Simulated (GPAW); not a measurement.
# KI (Fm-3m): changed settings of a GW run in GPAW

Aim: change inputs of a GW run on KI (Fm-3m) and see what moves.

Program: GPAW 26.7.0. Level of theory: PBE and many-body steps on it, plane waves. Results are calculated unless marked as measured.

## (1) The structure

It takes space group Fm-3m (No. 225, cubic). The conventional cell has a = 7.066 Å, b = 7.066 Å, c = 7.066 Å, α = 90.00°, β = 90.00°, γ = 90.00°. Nearest to K lie 6 I at 3.53 Å. Nearest to I lie 6 K at 3.53 Å. Farther neighbours and most contacts between anions are not listed.

Coordinates:

```xyz
2
Lattice="0.0000 3.5328 3.5328 3.5328 0.0000 3.5328 3.5328 3.5328 0.0000" Properties=species:S:1:pos:R:3 pbc="T T T"
K     0.0000    0.0000    0.0000
I     3.5328    3.5328    3.5328
```

The cell and positions come from the Crystallography Open Database and are kept as given unless a step says otherwise. Spin-orbit coupling is left out unless a step names it.

## (2) Base

This step: GPAW 26.7.0; G0W0 on PBE, plane waves, PAW.

G0W0 replaces the xc potential by the self-energy, built once from these orbitals. Only a window of levels is corrected, while the sums run over the empty bands that the input names.

Contents of run.py:

```python
import json
import numpy as np
from gpaw.mpi import world
from gpaw.response.g0w0 import G0W0

gw = G0W0('full.gpw',
    filename='gw',
    kpts=[0],
    bands=(6, 10),
    ecut=105,
    nbands=215,
    integrate_gamma='WS',
    ppa=True)
gw.calculate()
res = {mode: {k: v for k, v in r.items() if k != 'sigma_eskwn'}
       for mode, r in gw.all_results.items()}

if world.rank == 0:
    with open('result.json', 'w') as f:
        json.dump(res, f, default=lambda x: x.tolist())
```

Command:

```sh
$ mpirun -n 4 gpaw python run.py
```

Numbers of over 12 decimals in the logs are rounded to 6 here.

Output:

```text
Using integrator: PointIntegrator
FrequencyGridDescriptor(from 0.000+0.000j to 0.000+27.211j eV, 2 points)
Nonperiodic BCs:  [False False False]
Using integrator: PointIntegrator
FrequencyGridDescriptor(from 0.000+0.000j to 0.000+27.211j eV, 2 points)
Nonperiodic BCs:  [False False False]
  ___  _ _ _
 |   || | | |
 | | || | | |
 |__ ||_____|
 |___|

BZ k-points: Symmetries present (total): 48

  [... matrices ...]
64 k-points: 4 x 4 x 4 Monkhorst-Pack grid + [1/8,1/8,1/8]
8 k-points in the irreducible part of the Brillouin zone
       k-points in crystal coordinates                weights
   0:     0.00000000    0.00000000    0.00000000          1/64
   1:     0.25000000    0.25000000    0.00000000          6/64
   2:     0.25000000    0.25000000    0.25000000          8/64
   3:     0.50000000    0.25000000   -0.25000000          6/64
   4:     0.50000000    0.25000000    0.25000000         12/64
   5:     0.50000000    0.50000000    0.00000000          3/64
   6:     0.50000000    0.50000000    0.25000000         24/64
   7:     0.50000000    0.50000000    0.50000000          4/64

Distributing spins, k-points and bands (1 x 1 x 4) over 4 processes
Number of blocks: 1

Quasi particle states:
k-points (IBZ indices): [0]
Band range: (6, 10)
  [... matrices ...]
Computational parameters:
Plane wave cut-off: 105 eV
Number of bands: 215
Coulomb cutoff: None
Broadening: 0.1 eV

fxc modes: GW
Kernel: RPA
Using Godby-Needs plasmon-pole approximation:
  Fitting energy: i*E0, E0 = 1.000 Hartree
Summing all q:

Calculating screened Coulomb potential
No Coulomb truncation
FrequencyGridDescriptor(from 0.000+0.000j to 0.000+27.211j eV, 2 points)
Removing empty qpoint cache files...

Calculating chi0 body with:
    Ground state adapter containing:
    Number of spins: 1
    Number of kpoints: 64
    Number of irreducible kpoints: 8
    Number of completely occupied states: 8
    Number of partially occupied states: 8
    Occupied states memory: 1.907349 M / cpu

    Linear response parametrization:
    q_c: [0.0, 0.0, 0.0]
    Number of frequency points: 2
    Planewave cutoff: 105.0
    Number of bands: 215
    Number of planewaves: 181
    Broadening (eta): 1e-06
    comm.size: 4
    kncomm.size: 4
    blockcomm.size: 1

    Memory estimate of potentially large arrays:
        chi0_wGG: 0.999786 M / cpu
Integrating chi0 body.

Symmetries of q_c:
    Direct symmetries (Uq -> q): 48
    Indirect symmetries (TUq -> q): 0
In total 48 allowed symmetries.

  [... matrices ...]
8 groups of equivalent kpoints. 87.5% reduction.

Integral kind: response function
Integrating chi0 head and wings.

Symmetries of q_c:
    Direct symmetries (Uq -> q): 48
    Indirect symmetries (TUq -> q): 0
In total 48 allowed symmetries.

  [... matrices ...]
8 groups of equivalent kpoints. 87.5% reduction.

Integral kind: response function wings

Calculating chi0 body with:
    Ground state adapter containing:
    Number of spins: 1
    Number of kpoints: 64
    Number of irreducible kpoints: 8
    Number of completely occupied states: 8
    Number of partially occupied states: 8
    Occupied states memory: 1.907349 M / cpu

    Linear response parametrization:
[... the further q-points ...]

Results:
f:      Occupation numbers
eps:     KS-eigenvalues [eV]
vxc:     KS vxc [eV]
exx:     Exact exchange [eV]
sigma:   Self-energies [eV]
dsigma:  Self-energy derivatives
Z:       Renormalization factors
qp:      QP-energies [eV]

k-point 0 (0): (0.000, 0.000, 0.000)                GW
band       f     eps     vxc     exx   sigma  dsigma       Z      qp
                                                                   GW
   6   1.000   0.472 -14.167 -17.271   1.205  -0.217   0.821  -1.088
   7   1.000   0.472 -14.167 -17.271   1.205  -0.217   0.821  -1.088
   8   0.000   4.449  -7.838  -4.348  -2.883  -0.162   0.861   4.971
   9   0.000   6.979  -8.262  -3.910  -3.098  -0.171   0.854   8.050
```

The job ended after 50 s (4 MPI ranks of Intel Xeon 6975P-C (Granite Rapids), shared host; peak memory 1.4 GiB).

This step gave:

```yaml
g0w0_gap_on_the_points_computed: 6.059 eV
least_direct_g0w0_gap_on_the_computed_points: 6.059 eV
z_at_the_valence_top: 0.8215
z_at_the_conduction_bottom: 0.8607
starting_gap_on_the_mesh: 3.977 eV
k_of_the_valence_top: 0, 0, 0
k_of_the_conduction_bottom: 0, 0, 0
```

The gap on the mesh goes from 3.98 eV to 6.06 eV, a correction of +2.08 eV.

## (3) Treatment of q = 0

Changes to run.py since step 2:

```diff
@@ -9,5 +9,5 @@
     bands=(6, 10),
-    ecut=105,
-    nbands=215,
-    integrate_gamma='WS',
+    ecut=140,
+    nbands=331,
+    integrate_gamma='reciprocal',
     ppa=True)
```

Command:

```sh
$ mpirun -n 4 gpaw python run.py
```

Output:

```text
Using integrator: PointIntegrator
FrequencyGridDescriptor(from 0.000+0.000j to 0.000+27.211j eV, 2 points)
Nonperiodic BCs:  [False False False]
Using integrator: PointIntegrator
FrequencyGridDescriptor(from 0.000+0.000j to 0.000+27.211j eV, 2 points)
Nonperiodic BCs:  [False False False]
  ___  _ _ _
 |   || | | |
 | | || | | |
 |__ ||_____|
 |___|

BZ k-points: Symmetries present (total): 48

  [... matrices ...]
64 k-points: 4 x 4 x 4 Monkhorst-Pack grid + [1/8,1/8,1/8]
8 k-points in the irreducible part of the Brillouin zone
       k-points in crystal coordinates                weights
   0:     0.00000000    0.00000000    0.00000000          1/64
   1:     0.25000000    0.25000000    0.00000000          6/64
   2:     0.25000000    0.25000000    0.25000000          8/64
[...]
6:     0.50000000    0.50000000    0.25000000         24/64
   7:     0.50000000    0.50000000    0.50000000          4/64

Distributing spins, k-points and bands (1 x 1 x 4) over 4 processes
Number of blocks: 1

Quasi particle states:
k-points (IBZ indices): [0]
Band range: (6, 10)
  [... matrices ...]
Computational parameters:
Plane wave cut-off: 140 eV
Number of bands: 331
Coulomb cutoff: None
Broadening: 0.1 eV

fxc modes: GW
Kernel: RPA
Using Godby-Needs plasmon-pole approximation:
  Fitting energy: i*E0, E0 = 1.000 Hartree
Summing all q:

Calculating screened Coulomb potential
No Coulomb truncation
FrequencyGridDescriptor(from 0.000+0.000j to 0.000+27.211j eV, 2 points)
Removing empty qpoint cache files...

Calculating chi0 body with:
    Ground state adapter containing:
    Number of spins: 1
    Number of kpoints: 64
    Number of irreducible kpoints: 8
    Number of completely occupied states: 8
    Number of partially occupied states: 8
    Occupied states memory: 1.907349 M / cpu

    Linear response parametrization:
    q_c: [0.0, 0.0, 0.0]
    Number of frequency points: 2
    Planewave cutoff: 140.0
    Number of bands: 331
    Number of planewaves: 331
    Broadening (eta): 1e-06
    comm.size: 4
    kncomm.size: 4
    blockcomm.size: 1

    Memory estimate of potentially large arrays:
        chi0_wGG: 3.343536 M / cpu
Integrating chi0 body.

Symmetries of q_c:
    Direct symmetries (Uq -> q): 48
    Indirect symmetries (TUq -> q): 0
In total 48 allowed symmetries.

  [... matrices ...]
8 groups of equivalent kpoints. 87.5% reduction.

Integral kind: response function
Integrating chi0 head and wings.

Symmetries of q_c:
    Direct symmetries (Uq -> q): 48
    Indirect symmetries (TUq -> q): 0
In total 48 allowed symmetries.

  [... matrices ...]
8 groups of equivalent kpoints. 87.5% reduction.

Integral kind: response function wings

Calculating chi0 body with:
    Ground state adapter containing:
    Number of spins: 1
    Number of kpoints: 64
    Number of irreducible kpoints: 8
    Number of completely occupied states: 8
    Number of partially occupied states: 8
    Occupied states memory: 1.907349 M / cpu

    Linear response parametrization:
[... the further q-points ...]

Results:
f:      Occupation numbers
eps:     KS-eigenvalues [eV]
vxc:     KS vxc [eV]
exx:     Exact exchange [eV]
sigma:   Self-energies [eV]
dsigma:  Self-energy derivatives
Z:       Renormalization factors
qp:      QP-energies [eV]

k-point 0 (0): (0.000, 0.000, 0.000)                GW
band       f     eps     vxc     exx   sigma  dsigma       Z      qp
                                                                   GW
   6   1.000   0.472 -14.167 -17.271   0.967  -0.209   0.827  -1.295
   7   1.000   0.472 -14.167 -17.271   0.967  -0.209   0.827  -1.295
   8   0.000   4.449  -7.838  -4.348  -2.786  -0.154   0.867   5.059
   9   0.000   6.979  -8.262  -3.910  -2.985  -0.162   0.860   8.155
```

Run time: 1.7 min. Hardware: 4 MPI ranks; peak memory 1.7 GiB.

Numbers from this step:

```yaml
g0w0_gap_on_the_points_computed: 6.354 eV
least_direct_g0w0_gap_on_the_computed_points: 6.354 eV
z_at_the_valence_top: 0.8269
z_at_the_conduction_bottom: 0.8668
starting_gap_on_the_mesh: 3.977 eV
k_of_the_valence_top: 0, 0, 0
k_of_the_conduction_bottom: 0, 0, 0
```

Against G0W0 in GPAW (4×4×4 mesh, 215 bands, screening to 105 eV, Godby-Needs plasmon pole), the gap moves by +0.295 eV.

## (4) Point outside the list

Changes to run.py since step 3:

```diff
@@ -7,3 +7,3 @@
     filename='gw',
-    kpts=[0],
+    kpts=[13],
     bands=(6, 10),
@@ -11,3 +11,3 @@
     nbands=331,
-    integrate_gamma='reciprocal',
+    integrate_gamma='WS',
     ppa=True)
```

Command:

```sh
$ mpirun -n 4 gpaw python run.py
```

Output:

```text
Using integrator: PointIntegrator
FrequencyGridDescriptor(from 0.000+0.000j to 0.000+27.211j eV, 2 points)
Nonperiodic BCs:  [False False False]
Using integrator: PointIntegrator
FrequencyGridDescriptor(from 0.000+0.000j to 0.000+27.211j eV, 2 points)
Nonperiodic BCs:  [False False False]
  ___  _ _ _
 |   || | | |
 | | || | | |
 |__ ||_____|
 |___|

--- the script ended with ---
IndexError: index 13 is out of bounds for axis 0 with size 8
```

Run time: 12 s. Hardware: 4 MPI ranks; peak memory 0.6 GiB.

The run stopped with an error after 12 s.

The program's words: IndexError: index 13 is out of bounds for axis 0 with size 8

The fault put into this input: point outside the list.

## (5) Side by side

Times are wall times on 4 MPI ranks of Intel Xeon 6975P-C (Granite Rapids), shared host, good to a factor of about two.

| run | mesh | bands | screening cutoff (eV) | DFT gap (eV) | gap on the mesh (eV) | direct (eV) | time |
| --- | --- | --- | --- | --- | --- | --- | --- |
| base | 4×4×4 | 215 | 105 | 3.977 | 6.059 | 6.059 | 50 s |
| treatment of q = 0 | 4×4×4 | 331 | 140 | 3.977 | 6.354 | 6.354 | 1.7 min |

## (6) What came out

| Item | Value |
| --- | --- |
| base | 6.059 eV |
| treatment of q = 0 | 6.354 eV |
| known limits | not at the basis limit; no spin-orbit coupling |

What this shows: Treatment of q = 0: +0.295 eV against base (keys changed: ecut_chi, nbands and integrate_gamma; the shift is their joint effect). Bands and cutoff are finite, so the gap is not at the basis limit. The miss can reach some tenths of an eV and take either sign; the mesh is an error of its own. These stock PAW sets were not made for GW; the filled d or f shell of I lies in the frozen core, which bears on start and correction. In the G0W0 runs levels were corrected at 1 k point alone, so a gap called «on the mesh» is the least over those, and an edge elsewhere would be missed. The many-body steps are scalar-relativistic: spin-orbit coupling is not in them.

[Paths, hosts, dates, memory and timing lines, banners, echoed tables and standing remarks are left out of the program output.]

[Logs are printed without paths, hosts, clocks, repeated set-up lines and the standing remarks that a program may print on its own settings, such as how far it seeks lower states.]

[Runs of the session that timed out or met a known fault of the program may be left out.]

[Hosts, paths, dates, database ids (printed as entryN), source tags and the programs' standing remarks are cut or masked in the printed files.]
